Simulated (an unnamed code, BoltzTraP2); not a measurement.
**InP: deformation potentials from strained cells**

Wanted: volume and shear deformation potentials of InP, with elastic constants from the same runs.

Calculated with the unnamed code; DFT LDA, scalar-relativistic, plane waves, PAW.

The database entry behind the starting cell differs from later determinations by our own check (0.1 to 0.3 % short, probably kX units), so it need not match the best structure at ambient conditions.

## (1) Set-up

The structure is cubic, space group F-43m (No. 216). Conventional cell: a = 5.861 Å, b = 5.861 Å, c = 5.861 Å, α = 90.00°, β = 90.00°, γ = 90.00°. Nearest to In lie 4 P at 2.54 Å. Nearest to P lie 4 In at 2.54 Å. Farther neighbours are not listed.

Coordinates:

```cif
data_structure
_symmetry_space_group_name_H-M 'F-43m'
_symmetry_Int_Tables_number 216
_cell_length_a 5.8610
_cell_length_b 5.8610
_cell_length_c 5.8610
_cell_angle_alpha 90.000
_cell_angle_beta 90.000
_cell_angle_gamma 90.000
_cell_volume 201.33
loop_
_atom_site_label
_atom_site_type_symbol
_atom_site_symmetry_multiplicity
_atom_site_Wyckoff_symbol
_atom_site_fract_x
_atom_site_fract_y
_atom_site_fract_z
_atom_site_occupancy
In1 In 4 a 0.00000 0.00000 0.00000 1
P1 P 4 c 0.25000 0.25000 0.25000 1
```

## (2) Run at the given cell

The cell keeps its given size, so that the results do not carry the functional's error in volume. Symmetry or small forces leave the ions in place.

input.yaml

```yaml
crystal:
  lattice:
    - [0.0, 2.9305, 2.9305]
    - [2.9305, 0.0, 2.9305]
    - [2.9305, 2.9305, 0.0]
  atoms:
    - { symbol: In, position: [0.0, 0.0, 0.0] }
    - { symbol: P, position: [0.75, 0.75, 0.75] }
kpoints:
  mp_grid: { grid: [10, 10, 10] }
hamiltonian:
  xc: lda
scf:
  occupations: { method: gaussian, width: 0.02 }
output:
  forces: true
  stress: true
  eigenvalues: true
  populations: true
  write_density: true
  write_potential: true
  elf: true
  volumetric_format: npy
```

Run with:

```console
$ dft run input.yaml --threads 4 --pin off --max-ram 9216MiB --backend cpu --events-out ev --progress --plain --runs-dir out
```

Numbers of over 12 decimals in the logs are rounded to 6 here.

Log:

```text
Engine: dft, x86_64-unknown-linux-gnu
Pseudopotentials: kind: paw
Pseudopotential: In, paw, valence charge 13, recommended cutoff 420 eV (normal), In.paw
Pseudopotential: P, paw, valence charge 5, recommended cutoff 420 eV (normal), P.paw
Functional definition: SPW92
  exchange = slater_x
  correlation = pw_c
Crystal: 2 atoms, lattice volume = 50.333 Å³
Basis set: ecut = 420 eV, 941 PW (Γ)
[...]
k-point 1: bands = [... 5 lower, -4.7006, 5.5095, 6.6135, 6.6135, 8.0718, 10.7593, 10.8897, 10.8897]
  k-point 2: bands = [... 5 lower, -4.3673, 3.9675, 6.3253, 6.3253, 8.3924, 11.2690, 11.2690, 11.3740]
  k-point 46: bands = [... 5 lower, -2.3188, 0.9987, 3.7933, 3.8170, 10.4038, 10.6556, 12.7376, 13.1745]
--- Löwdin populations: 2 sites ---
  site symbol       q [e]
     0     In     12.7527
     1      P      5.2041
  spilling = 0.002397 (of n_electrons = 18.000000)
[key lines of the parts left out:]
SCF converged after 6 iterations
Free energy (F): -6183.549331 eV
Fermi energy:    6.982905 eV
P = ⅓ Tr σ = -1.1982 GPa (-11.982 kbar)
```

Run time: 9.7 s. Hardware: 4 threads of Intel Xeon Platinum 8259CL at 2.50GHz (Skylake/Cascade Lake), shared host; peak memory 0.42 GiB.

This step gave:

| Item | Value |
| --- | --- |
| free energy | -6183.5493 eV |
| pressure | -1.198 GPa |
| energy per atom | -3091.7747 eV |
| volume per atom | 25.17 Å³ |
| VBM k | 0, 0, 0 |
| CBM k | 0, 0, 0 |
| gap on the ground-state mesh | 0.4823 eV |
| direct gap on the ground-state mesh | 0.4823 eV |

At this level the gap is 0.48 eV on the k-mesh of the self-consistent run, which can miss the band edges.

## (3) Curvature at the band edges

Central differences along 13 directions give the curvature at each extremum. Two step lengths are used, which the caption names.

input.yaml, the sections that differ from step 2:

```yaml
scf:
  occupations: { method: gaussian, width: 0.01 }
  n_extra_bands: 8
output:
  eigenvalues: true
  eigenstates:
    kpoints:
      - [0.0, 0.0, 0.0]
      - [0.0, 0.003731228, 0.003731228]
      - [0.003731228, 0.0, 0.003731228]
      - [0.003731228, 0.003731228, 0.0]
      - [0.002638377, 0.002638377, 0.005276754]
      - [-0.002638377, 0.002638377, 0.0]
      - [0.002638377, 0.005276754, 0.002638377]
      - [-0.002638377, 0.0, 0.002638377]
      [... 151 more points cut here ...]
checkpoint:
  read: start.run
  write: ck
  compress: false
  write_wavefunctions: false
  write_every: 100000
# crystal, kpoints, hamiltonian: as in step 2
```

Log:

```text
[...]
Crystal: 2 atoms, lattice volume = 50.333 Å³
Basis set: ecut = 420 eV, 941 PW (Γ)
Bands: 17, of which v1, the nominal top of the filled ones, is band 9 counted from 1 (8 counted from 0)
Symmetry: 24 space group operations
[...]
k-points: 47 of 1000 (time reversal used)
[...]
--- Band table (eV; the first three rows and the last of 47) ---
  k-point 0: bands = [... 5 lower, -4.8165, 6.7414, 6.7414, 6.7414, 7.2236, 10.7000, 10.7000, 10.7000, ... 4 higher]
  k-point 1: bands = [... 5 lower, -4.7006, 5.5095, 6.6136, 6.6136, 8.0718, 10.7593, 10.8897, 10.8897, ... 4 higher]
  k-point 2: bands = [... 5 lower, -4.3672, 3.9675, 6.3253, 6.3253, 8.3924, 11.2691, 11.2691, 11.3740, ... 4 higher]
  k-point 46: bands = [... 5 lower, -2.3188, 0.9988, 3.7933, 3.8171, 10.4038, 10.6557, 12.7376, 13.1745, ... 4 higher]
[key lines of the parts left out:]
SCF converged after 3 iterations
Free energy (F): -6183.549331 eV
Fermi energy:    6.982608 eV
```

It took 2.9 s on 4 threads; peak memory 0.42 GiB; 10 s of CPU time.

This step gave:

```
gap                             : 0.4823 eV
least direct gap at the extrema : 0.4823 eV
```

Principal masses from central differences at 0.008 and 0.03 1/Å; none where several bands meet, where no mass tensor could be fitted or where the gap at the point is too small for a parabola. Band extrema:

| band | point | k1 | k2 | k3 | valleys in the zone | degeneracy | E - E_VBM (eV) | direct gap there (eV) | m1 (m_e) | m2 (m_e) | m3 (m_e) | DOS mass of one valley (m_e) | conductivity mass (m_e) | non-parabolicity (1/eV) |
| --- | --- | --- | --- | --- | --- | --- | --- | --- | --- | --- | --- | --- | --- | --- |
| conduction | Γ | 0 | 0 | 0 | 1 | 1 | 0.4823 | 0.4823 | 0.0389 | 0.0389 | 0.0389 | 0.0389 | 0.0389 | 2 |
| conduction | L | 0 | 0 | -0.5 | 4 | 1 | 1.308 | 2.298 | 0.132 | 0.132 | 2.15 | 0.335 | 0.192 | - |
| valence | Γ | 0 | 0 | 0 | 1 | 3 | 0 | 0.4823 | - | - | - | - | - | - |

The refined gap is 0.482 eV, within a few meV of the value on the ground-state mesh. The valence top is threefold here, which spin–orbit coupling would split.

## (4) Strained cell: uniform, +0.5 %

Uniform scaling of the cell gives the volume potentials and the stiffness against it.

The cell differs from the one that the last finished run ended in (a 4.144 → 4.165 Å, b 4.144 → 4.165 Å, c 4.144 → 4.165 Å).

input.yaml

```yaml
crystal:
  lattice:
    - [0.0, 2.9451525, 2.9451525]
    - [2.9451525, 0.0, 2.9451525]
    - [2.9451525, 2.9451525, 0.0]
  atoms:
    - { symbol: In, position: [0.0, 0.0, 0.0] }
    - { symbol: P, position: [0.75, 0.75, 0.75] }
kpoints:
  mp_grid: { grid: [8, 8, 8] }
hamiltonian:
  xc: lda
scf:
  occupations: { method: gaussian, width: 0.01 }
  n_extra_bands: 8
output:
  forces: true
  stress: true
  eigenvalues: true
  eigenstates: { kpoints: [[0.0, 0.0, 0.0], [0.0, 0.0, 0.0]] }
  write_potential: true
  volumetric_format: npy
```

Log:

```text
[...]
Crystal: 2 atoms, lattice volume = 51.092 Å³
Basis set: ecut = 420 eV, 965 PW (Γ)
Bands: 17, of which v1, the nominal top of the filled ones, is band 9 counted from 1 (8 counted from 0)
Symmetry: 24 space group operations
[...]
k-points: 29 of 512 (time reversal used)
[...]
k-point 0: bands = [... 5 lower, -4.9023, 6.5539, 6.5539, 6.5539, 6.9541, 10.5115, 10.5115, 10.5115, ... 4 higher]
  k-point 1: bands = [... 5 lower, -4.7265, 4.9341, 6.3673, 6.3673, 7.9792, 10.6409, 10.7872, 10.7872, ... 4 higher]
  k-point 2: bands = [... 5 lower, -4.2349, 3.0565, 5.9969, 5.9969, 8.1189, 11.2128, 11.2128, 11.6709, ... 4 higher]
  k-point 28: bands = [... 5 lower, -2.4680, 0.8868, 3.6116, 3.6462, 10.7303, 10.7586, 11.9175, 12.5976, ... 4 higher]
[key lines of the parts left out:]
SCF converged after 6 iterations
Free energy (F): -6183.539224 eV
Fermi energy:    6.754103 eV
P = ⅓ Tr σ = -2.1553 GPa (-21.553 kbar)
```

Elapsed: 1.1 s, on 4 threads; peak memory 0.4 GiB.

From the run's Fermi level; bands 1 to 9 are filled. Levels at the listed points:

| k1 | k2 | k3 | band 7 (eV) | band 8 (eV) | band 9 (eV) | band 10 (eV) | band 11 (eV) | band 12 (eV) |
| --- | --- | --- | --- | --- | --- | --- | --- | --- |
| 0 | 0 | 0 | -0.2002 | -0.2002 | -0.2002 | 0.2 | 3.757 | 3.757 |
| 0 | 0 | 0 | -0.2002 | -0.2002 | -0.2002 | 0.2 | 3.757 | 3.757 |

The pressure is -2.16 GPa.

The run ends at a pressure of -2.16 GPa.

## (5) Strained cell: uniform, -0.5 %

The same strain reversed: the difference of the two runs gives the linear term.

The cell differs from the one that the last finished run ended in (a 4.165 → 4.124 Å, b 4.165 → 4.124 Å, c 4.165 → 4.124 Å).

Edit input.yaml of step 4 so:

```diff
@@ -2,5 +2,5 @@
   lattice:
-    - [0.0, 2.9451525, 2.9451525]
-    - [2.9451525, 0.0, 2.9451525]
-    - [2.9451525, 2.9451525, 0.0]
+    - [0.0, 2.9158475, 2.9158475]
+    - [2.9158475, 0.0, 2.9158475]
+    - [2.9158475, 2.9158475, 0.0]
   atoms:
```

Log:

```text
[...]
Crystal: 2 atoms, lattice volume = 49.582 Å³
Basis set: ecut = 420 eV, 941 PW (Γ)
Bands: 17, of which v1, the nominal top of the filled ones, is band 9 counted from 1 (8 counted from 0)
Symmetry: 24 space group operations
[...]
k-points: 29 of 512 (time reversal used)
[...]
k-point 0: bands = [... 5 lower, -4.7269, 6.9358, 6.9358, 6.9358, 7.4990, 10.8924, 10.8924, 10.8924, ... 4 higher]
  k-point 1: bands = [... 5 lower, -4.5425, 5.3249, 6.7393, 6.7393, 8.4753, 11.0488, 11.1790, 11.1790, ... 4 higher]
  k-point 2: bands = [... 5 lower, -4.0261, 3.3827, 6.3516, 6.3516, 8.5851, 11.6144, 11.6144, 12.1377, ... 4 higher]
  k-point 28: bands = [... 5 lower, -2.1471, 1.1456, 3.8676, 3.8922, 11.1167, 11.2613, 12.3760, 12.9793, ... 4 higher]
[key lines of the parts left out:]
SCF converged after 6 iterations
Free energy (F): -6183.550503 eV
Fermi energy:    7.217489 eV
P = ⅓ Tr σ = -0.1842 GPa (-1.842 kbar)
```

Run time: 1.1 s. Hardware: 4 threads; peak memory 0.4 GiB; 3.3 s of CPU time.

From the run's Fermi level; bands 1 to 9 are filled. Levels at the listed points:

| k1 | k2 | k3 | band 7 (eV) | band 8 (eV) | band 9 (eV) | band 10 (eV) | band 11 (eV) | band 12 (eV) |
| --- | --- | --- | --- | --- | --- | --- | --- | --- |
| 0 | 0 | 0 | -0.2817 | -0.2817 | -0.2817 | 0.2815 | 3.675 | 3.675 |
| 0 | 0 | 0 | -0.2817 | -0.2817 | -0.2817 | 0.2815 | 3.675 | 3.675 |

The pressure is -0.18 GPa.

The run ends at a pressure of -0.18 GPa.

## (6) Strained cell: along z, +0.5 %

A stretch along z lowers the symmetry: it can split degenerate edges and shift valleys on the z axis against those on x and y.

The cell differs from the one that the last finished run ended in (a 4.124 → 4.155 Å, b 4.124 → 4.155 Å, c 4.124 → 4.144 Å).

Edit input.yaml of step 5 so:

```diff
@@ -2,5 +2,5 @@
   lattice:
-    - [0.0, 2.9158475, 2.9158475]
-    - [2.9158475, 0.0, 2.9158475]
-    - [2.9158475, 2.9158475, 0.0]
+    - [0.0, 2.9305, 2.9451525]
+    - [2.9305, 0.0, 2.9451525]
+    - [2.9305, 2.9305, 0.0]
   atoms:
```

Log:

```text
[...]
Crystal: 2 atoms, lattice volume = 50.585 Å³
Basis set: ecut = 420 eV, 965 PW (Γ)
Bands: 17, of which v1, the nominal top of the filled ones, is band 9 counted from 1 (8 counted from 0)
Symmetry: 8 space group operations
[...]
k-points: 59 of 512 (time reversal used)
[...]
k-point 0: bands = [... 5 lower, -4.8444, 6.6633, 6.6874, 6.6874, 7.1337, 10.6345, 10.6345, 10.6427, ... 4 higher]
  k-point 1: bands = [... 5 lower, -4.6658, 5.0630, 6.4801, 6.4991, 8.1425, 10.7740, 10.9153, 10.9190, ... 4 higher]
  k-point 2: bands = [... 5 lower, -4.1660, 3.1640, 6.1009, 6.1262, 8.2724, 11.3380, 11.3517, 11.8255, ... 4 higher]
  k-point 58: bands = [... 5 lower, -2.4547, 0.8048, 4.3569, 4.3569, 8.3053, 8.8255, 15.5992, 16.0624, ... 4 higher]
[key lines of the parts left out:]
SCF converged after 6 iterations
Free energy (F): -6183.544936 eV
Fermi energy:    6.910586 eV
P = ⅓ Tr σ = -1.5313 GPa (-15.313 kbar)
```

Run time: 1.9 s. Hardware: 4 threads; peak memory 0.43 GiB.

From the run's Fermi level; bands 1 to 9 are filled. Levels at the listed points:

| k1 | k2 | k3 | band 7 (eV) | band 8 (eV) | band 9 (eV) | band 10 (eV) | band 11 (eV) | band 12 (eV) |
| --- | --- | --- | --- | --- | --- | --- | --- | --- |
| 0 | 0 | 0 | -0.2472 | -0.2232 | -0.2232 | 0.2231 | 3.724 | 3.724 |
| 0 | 0 | 0 | -0.2472 | -0.2232 | -0.2232 | 0.2231 | 3.724 | 3.724 |

The run ends at a pressure of -1.53 GPa.

## (7) Strained cell: along z, -0.5 %

The opposite sign, so that central differences cancel the even orders.

The cell differs from the one that the last finished run ended in (a 4.155 → 4.134 Å, b 4.155 → 4.134 Å, γ 59.8 → 60.2°).

Edit input.yaml of step 6 so:

```diff
@@ -2,4 +2,4 @@
   lattice:
-    - [0.0, 2.9305, 2.9451525]
-    - [2.9305, 0.0, 2.9451525]
+    - [0.0, 2.9305, 2.9158475]
+    - [2.9305, 0.0, 2.9158475]
     - [2.9305, 2.9305, 0.0]
```

Log:

```text
[...]
Crystal: 2 atoms, lattice volume = 50.082 Å³
Basis set: ecut = 420 eV, 941 PW (Γ)
Bands: 17, of which v1, the nominal top of the filled ones, is band 9 counted from 1 (8 counted from 0)
Symmetry: 8 space group operations
[...]
k-points: 59 of 512 (time reversal used)
[...]
k-point 0: bands = [... 5 lower, -4.7859, 6.7987, 6.7987, 6.8226, 7.3154, 10.7588, 10.7669, 10.7669, ... 4 higher]
  k-point 1: bands = [... 5 lower, -4.6045, 5.1933, 6.6041, 6.6231, 8.3078, 10.9098, 11.0473, 11.0483, ... 4 higher]
  k-point 2: bands = [... 5 lower, -4.0965, 3.2727, 6.2190, 6.2445, 8.4278, 11.4724, 11.4850, 11.9811, ... 4 higher]
  k-point 58: bands = [... 5 lower, -2.3279, 0.9302, 4.4124, 4.4124, 8.3799, 8.8921, 15.8524, 16.2514, ... 4 higher]
[key lines of the parts left out:]
SCF converged after 6 iterations
Free energy (F): -6183.548732 eV
Fermi energy:    7.069003 eV
P = ⅓ Tr σ = -0.8749 GPa (-8.749 kbar)
```

It took 1.8 s on 4 threads; peak memory 0.44 GiB.

From the run's Fermi level; bands 1 to 9 are filled. Levels at the listed points:

| k1 | k2 | k3 | band 7 (eV) | band 8 (eV) | band 9 (eV) | band 10 (eV) | band 11 (eV) | band 12 (eV) |
| --- | --- | --- | --- | --- | --- | --- | --- | --- |
| 0 | 0 | 0 | -0.2703 | -0.2703 | -0.2464 | 0.2464 | 3.69 | 3.698 |
| 0 | 0 | 0 | -0.2703 | -0.2703 | -0.2464 | 0.2464 | 3.69 | 3.698 |

The run ends at a pressure of -0.87 GPa.

(Part 1 of 2 ends here.)

[Launcher and loader lines and one remark on files are left out of these logs.]

[Logs are printed without paths, hosts, clocks, repeated set-up lines and the standing remarks that a program may print on its own settings, such as how far it seeks lower states.]

[Hosts, paths, dates, database ids (printed as entryN), source tags and the programs' standing remarks are cut or masked in the printed files.]
